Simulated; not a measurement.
# Bands, cutoff and cost in G0W0 for CaF2 (Fluorite), part 2 of 2

How do accuracy and time trade against each other in G0W0 on CaF2 (Fluorite)?

G0W0 on PBE, plane waves, PAW. Known limits of the many-body steps: not at the basis limit; coarse k mesh.

So far. Step 4 (261 empty bands, screening to 200 eV): Against the run with 6×6×6 mesh, 121 empty bands, screening to 120 eV, the gap moves by +0.18 eV.

### 5. Changing the k mesh: 4×4×4 mesh, 121 empty bands, screening to 120 eV

Only the mesh changes. It samples the long-range screening, which converges on its own terms. Bands and cutoff differ from the step before, so it is read against an earlier run that matches them.

Input file input.yaml:

```yaml
crystal:
  lattice:
    - [0.0, 2.731, 2.731]
    - [2.731, 0.0, 2.731]
    - [2.731, 2.731, 0.0]
  atoms:
    - { symbol: Ca, position: [0.0, 0.0, 0.0] }
    - { symbol: F, position: [0.25, 0.25, 0.25] }
    - { symbol: F, position: [0.75, 0.75, 0.75] }
kpoints:
  mp_grid: { grid: [4, 4, 4] }
hamiltonian:
  xc: pbe
scf:
  occupations: { method: fixed }
gw:
  n_empty_bands: 121
  ecut_chi: 120
  qp_bands: [v2, c2]
  qp_kpoints: band_edges
  screening: { model: contour_deformation }
```

On the command line:

```bash
dft run input.yaml --threads 3 --pin off --max-ram 92160MiB --backend cuda --events-out ev --progress --plain --runs-dir out --devices 1 --max-vram 13GiB  # rebuilt from the run's record
```

Numbers of over 12 decimals in the logs are rounded to 6 here.

The log of the run:

```text
GPUs: using 1 of 1 available (devices: 1).
[...]
GPU FFT provider: cuFFT
GPU libraries: cuBLAS 13.8.2, cuFFT 12.4.0, cuSOLVER 12.3.4
Crystal: 3 atoms, lattice volume = 40.738 Å³
Basis set: ecut = 420 eV, 821 PW (Γ)
Bands: 16, of which v1, the nominal top of the filled ones, is band 12 counted from 1 (11 counted from 0)
Symmetry: 48 space group operations
[...]
k-points: 8 of 64
[...]
6    14     12.8490    -9.2746    -4.5914   -16.9886  0.8540    16.0526    15.9716  root
     7    11      3.0492   -31.4922     5.5745   -23.8175  0.7937     0.9019     0.9489  root
     7    12      3.2363   -31.9515     5.6470   -24.2035  0.7940     1.0891     1.1352  root
     7    13     11.7759    -8.2465    -3.8181   -14.4034  0.8589    14.1545    14.1147  root
     7    14     13.0749    -8.5497    -4.8176   -16.5745  0.8462    16.3844    16.2822  root ?
[key lines of the parts left out:]
SCF converged after 6 iterations
Free energy (F): -3439.804156 eV
Fermi energy:    3.326400 eV
```

Elapsed: 6.7 s, on 1 × NVIDIA H100 80GB HBM3 (shared by 6 runs) with 3 threads of AMD EPYC 7R13 (Zen 3), shared host; peak memory 1 GiB.

This step gave:

```yaml
bands_summed: 133
rpa_eps_infinity_on_this_mesh_eigenvalues: 2.194, 2.194, 2.194
plane_waves_in_the_screening_matrix: 113
g0w0_gap_on_the_mesh: 10.34 eV
k_of_the_valence_top: 0, -0.5, -0.5
k_of_the_conduction_bottom: 0, 0, 0
starting_gap_on_the_mesh: 7.301 eV
least_direct_g0w0_gap_on_the_computed_points: 10.65 eV
```

Against the run with 6×6×6 mesh, 121 empty bands, screening to 120 eV, the gap moves by +0.007 eV.

### 6. Changing the frequency model: 6×6×6 mesh, 121 empty bands, screening to 120 eV, plasmon pole

A plasmon pole stands in for the full frequency dependence of the screening; this run shows what that costs in accuracy.

input.yaml: that of step 5 with these lines changed.

```diff
@@ -10,3 +10,3 @@
 kpoints:
-  mp_grid: { grid: [4, 4, 4] }
+  mp_grid: { grid: [6, 6, 6] }
 hamiltonian:
@@ -20,2 +20,2 @@
   qp_kpoints: band_edges
-  screening: { model: contour_deformation }
+  screening: { model: godby_needs }
```

The log of the run:

```text
GPUs: using 1 of 1 available (devices: 1).
[...]
GPU FFT provider: cuFFT
GPU libraries: cuBLAS 13.8.2, cuFFT 12.4.0, cuSOLVER 12.3.4
Crystal: 3 atoms, lattice volume = 40.738 Å³
Basis set: ecut = 420 eV, 821 PW (Γ)
Bands: 16, of which v1, the nominal top of the filled ones, is band 12 counted from 1 (11 counted from 0)
Symmetry: 48 space group operations
[...]
k-points: 16 of 216
[...]
1    14     12.5530    -8.1272    -4.4783   -15.7743  0.8723    15.7607    15.7217  root
[...]
15    11      3.0223   -31.4522     5.5483   -23.7771  0.8108     0.8700     0.8955  root
    15    12      3.2647   -31.9754     5.6191   -24.2495  0.8104     1.1344     1.1579  root
    15    13     11.6804    -8.1849    -3.7257   -14.2938  0.8743    14.0841    14.0636  root
    15    14     13.0270    -9.2803    -4.4780   -17.0070  0.8709    16.3091    16.2758  root
[key lines of the parts left out:]
SCF converged after 7 iterations
Free energy (F): -3439.803808 eV
Fermi energy:    3.326241 eV
```

Elapsed: 16 s, on 1 × NVIDIA H100 80GB HBM3 (shared by 6 runs) with 3 threads; peak memory 1.2 GiB.

This step gave:

| Property | Result |
| --- | --- |
| bands summed | 133 |
| plasmon-pole fit frequency | 28.50 eV |
| RPA ε∞ on this mesh (eigenvalues) | 2.193, 2.193, 2.193 |
| plane waves in the screening matrix | 113 |
| G0W0 gap on the mesh | 10.35 eV |
| k of the valence top | 0, -0.5, -0.5 |
| k of the conduction bottom | 0, 0, 0 |
| starting gap on the mesh | 7.301 eV |
| least direct G0W0 gap on the computed points | 10.66 eV |

Against the run with 6×6×6 mesh, 121 empty bands, screening to 120 eV, the gap moves by +0.012 eV.

### 7. Changing the files: 6×6×6 mesh, 121 empty bands, screening to 120 eV, hard PAW files

Other atomic data (hard PAW) test the pseudisation: the cutoff goes from 420 to 1050 eV, with the same valence electrons.

input.yaml: that of step 6 with these lines changed.

```diff
@@ -13,2 +13,3 @@
   xc: pbe
+  pseudopotentials: { kind: paw, source: dft }
 scf:
@@ -20,2 +21,2 @@
   qp_kpoints: band_edges
-  screening: { model: godby_needs }
+  screening: { model: contour_deformation }
```

The log of the run:

```text
GPUs: using 1 of 1 available (devices: 1).
[...]
GPU FFT provider: cuFFT
GPU libraries: cuBLAS 13.8.2, cuFFT 12.4.0, cuSOLVER 12.3.4
Crystal: 3 atoms, lattice volume = 40.738 Å³
Basis set: ecut = 1050 eV, 3143 PW (Γ)
Bands: 16, of which v1, the nominal top of the filled ones, is band 12 counted from 1 (11 counted from 0)
Symmetry: 48 space group operations
[...]
k-points: 16 of 216
[...]
1    14     12.5474    -8.1245    -4.7510   -15.7686  0.8518    15.5135    15.4406  root
[...]
15    11      3.0166   -31.4537     5.5559   -23.7778  0.7936     0.8486     0.8966  root
    15    12      3.2590   -31.9757     5.6215   -24.2489  0.7941     1.1078     1.1538  root
    15    13     11.6746    -8.1816    -3.8868   -14.2923  0.8590    13.9335    13.8985  root
    15    14     13.0186    -9.2519    -4.7431   -16.9699  0.8522    16.0667    15.9935  root
[key lines of the parts left out:]
SCF converged after 9 iterations
Free energy (F): -3439.826823 eV
Fermi energy:    3.320645 eV
```

Wall time 17 s (1 × NVIDIA H100 80GB HBM3 (shared by 6 runs) with 3 threads); peak memory 1.2 GiB; 27 s of CPU time.

Numbers from this step:

| Item | Value |
| --- | --- |
| bands summed | 133 |
| RPA ε∞ on this mesh (eigenvalues) | 2.194, 2.194, 2.194 |
| plane waves in the screening matrix | 113 |
| G0W0 gap on the mesh | 10.33 eV |
| k of the valence top | 0, -0.5, -0.5 |
| k of the conduction bottom | 0, 0, 0 |
| starting gap on the mesh | 7.294 eV |
| least direct G0W0 gap on the computed points | 10.64 eV |

Against the run with 6×6×6 mesh, 121 empty bands, screening to 120 eV, the gap moves by −0.003 eV.

### 8. Convergence and cost

Times are wall times on 1 × NVIDIA H100 80GB HBM3 (shared by 6 runs) with 3 threads of AMD EPYC 7R13 (Zen 3), shared host, good to a factor of about two.

| mesh | files | frequency | bands summed | cutoff (eV) | start (eV) | G0W0 (eV) | time | host memory (GiB) |
| --- | --- | --- | --- | --- | --- | --- | --- | --- |
| 6×6×6 | default PAW | contour deformation | 54 | 60 | 7.301 | 10.435 | 8.6 s | 0.98 |
| 6×6×6 | default PAW | contour deformation | 133 | 120 | 7.301 | 10.338 | 13 s | 1.1 |
| 6×6×6 | default PAW | contour deformation | 273 | 200 | 7.301 | 10.516 | 12 s | 1.3 |
| 4×4×4 | default PAW | contour deformation | 133 | 120 | 7.301 | 10.345 | 6.7 s | 1.0 |
| 6×6×6 | default PAW | plasmon pole | 133 | 120 | 7.301 | 10.350 | 16 s | 1.2 |
| 6×6×6 | hard PAW | contour deformation | 133 | 120 | 7.294 | 10.334 | 17 s | 1.2 |

The parts of the quasiparticle energy at the two band edges (eV; QP = start + Σx + Σc − Vxc):

| run | edge | start | Σx | Σc | Vxc | Z | QP |
| --- | --- | --- | --- | --- | --- | --- | --- |
| 54 bands | valence top | 3.33 | -32.08 | 5.62 | -24.36 | 0.80 | 1.23 |
| 54 bands | conduction bottom | 10.63 | -5.99 | -3.24 | -10.28 | 0.89 | 11.67 |
| 133 bands | valence top | 3.33 | -32.08 | 5.64 | -24.36 | 0.79 | 1.25 |
| 133 bands | conduction bottom | 10.63 | -5.99 | -3.33 | -10.28 | 0.88 | 11.58 |
| 273 bands | valence top | 3.33 | -32.08 | 5.44 | -24.36 | 0.79 | 1.05 |
| 273 bands | conduction bottom | 10.63 | -5.99 | -3.34 | -10.28 | 0.88 | 11.57 |

### 9. Outcome

| Quantity | Value |
| --- | --- |
| 54 bands, 60 eV | 10.435 eV |
| 133 bands, 120 eV | 10.338 eV |
| 273 bands, 200 eV | 10.516 eV |
| mesh and start | 6×6×6, PBE |

From 54 to 273 bands the gap moves by +0.08 eV. Σc changes by −0.18 eV at the valence top and −0.10 eV at the conduction bottom, so both edges matter. The gap turns back along the series, so no limit is drawn from it. On the 4×4×4 mesh in place of 6×6×6 the gap differs by +0.01 eV, of which −0.0001 eV is already in the start. The plasmon-pole model gives +0.01 eV against contour deformation, 0 % of the correction, and saved no time in this program. Hard PAW files move the gap by −0.003 eV at equal bands and cutoff, −0.01 eV of it in the start.

[Paths, hosts, dates, memory and timing lines, banners, echoed tables and standing remarks are left out of the program output.]

[Logs are printed without paths, hosts, clocks, repeated set-up lines and the standing remarks that a program may print on its own settings, such as how far it seeks lower states.]

[Runs of the session that timed out or met a known fault of the program may be left out.]

[Cells called generated may have been cut or substituted from an entry of the Crystallography Open Database or the Materials Project.]

[Hosts, paths, dates, database ids (printed as entryN), source tags and the programs' standing remarks are cut or masked in the printed files.]
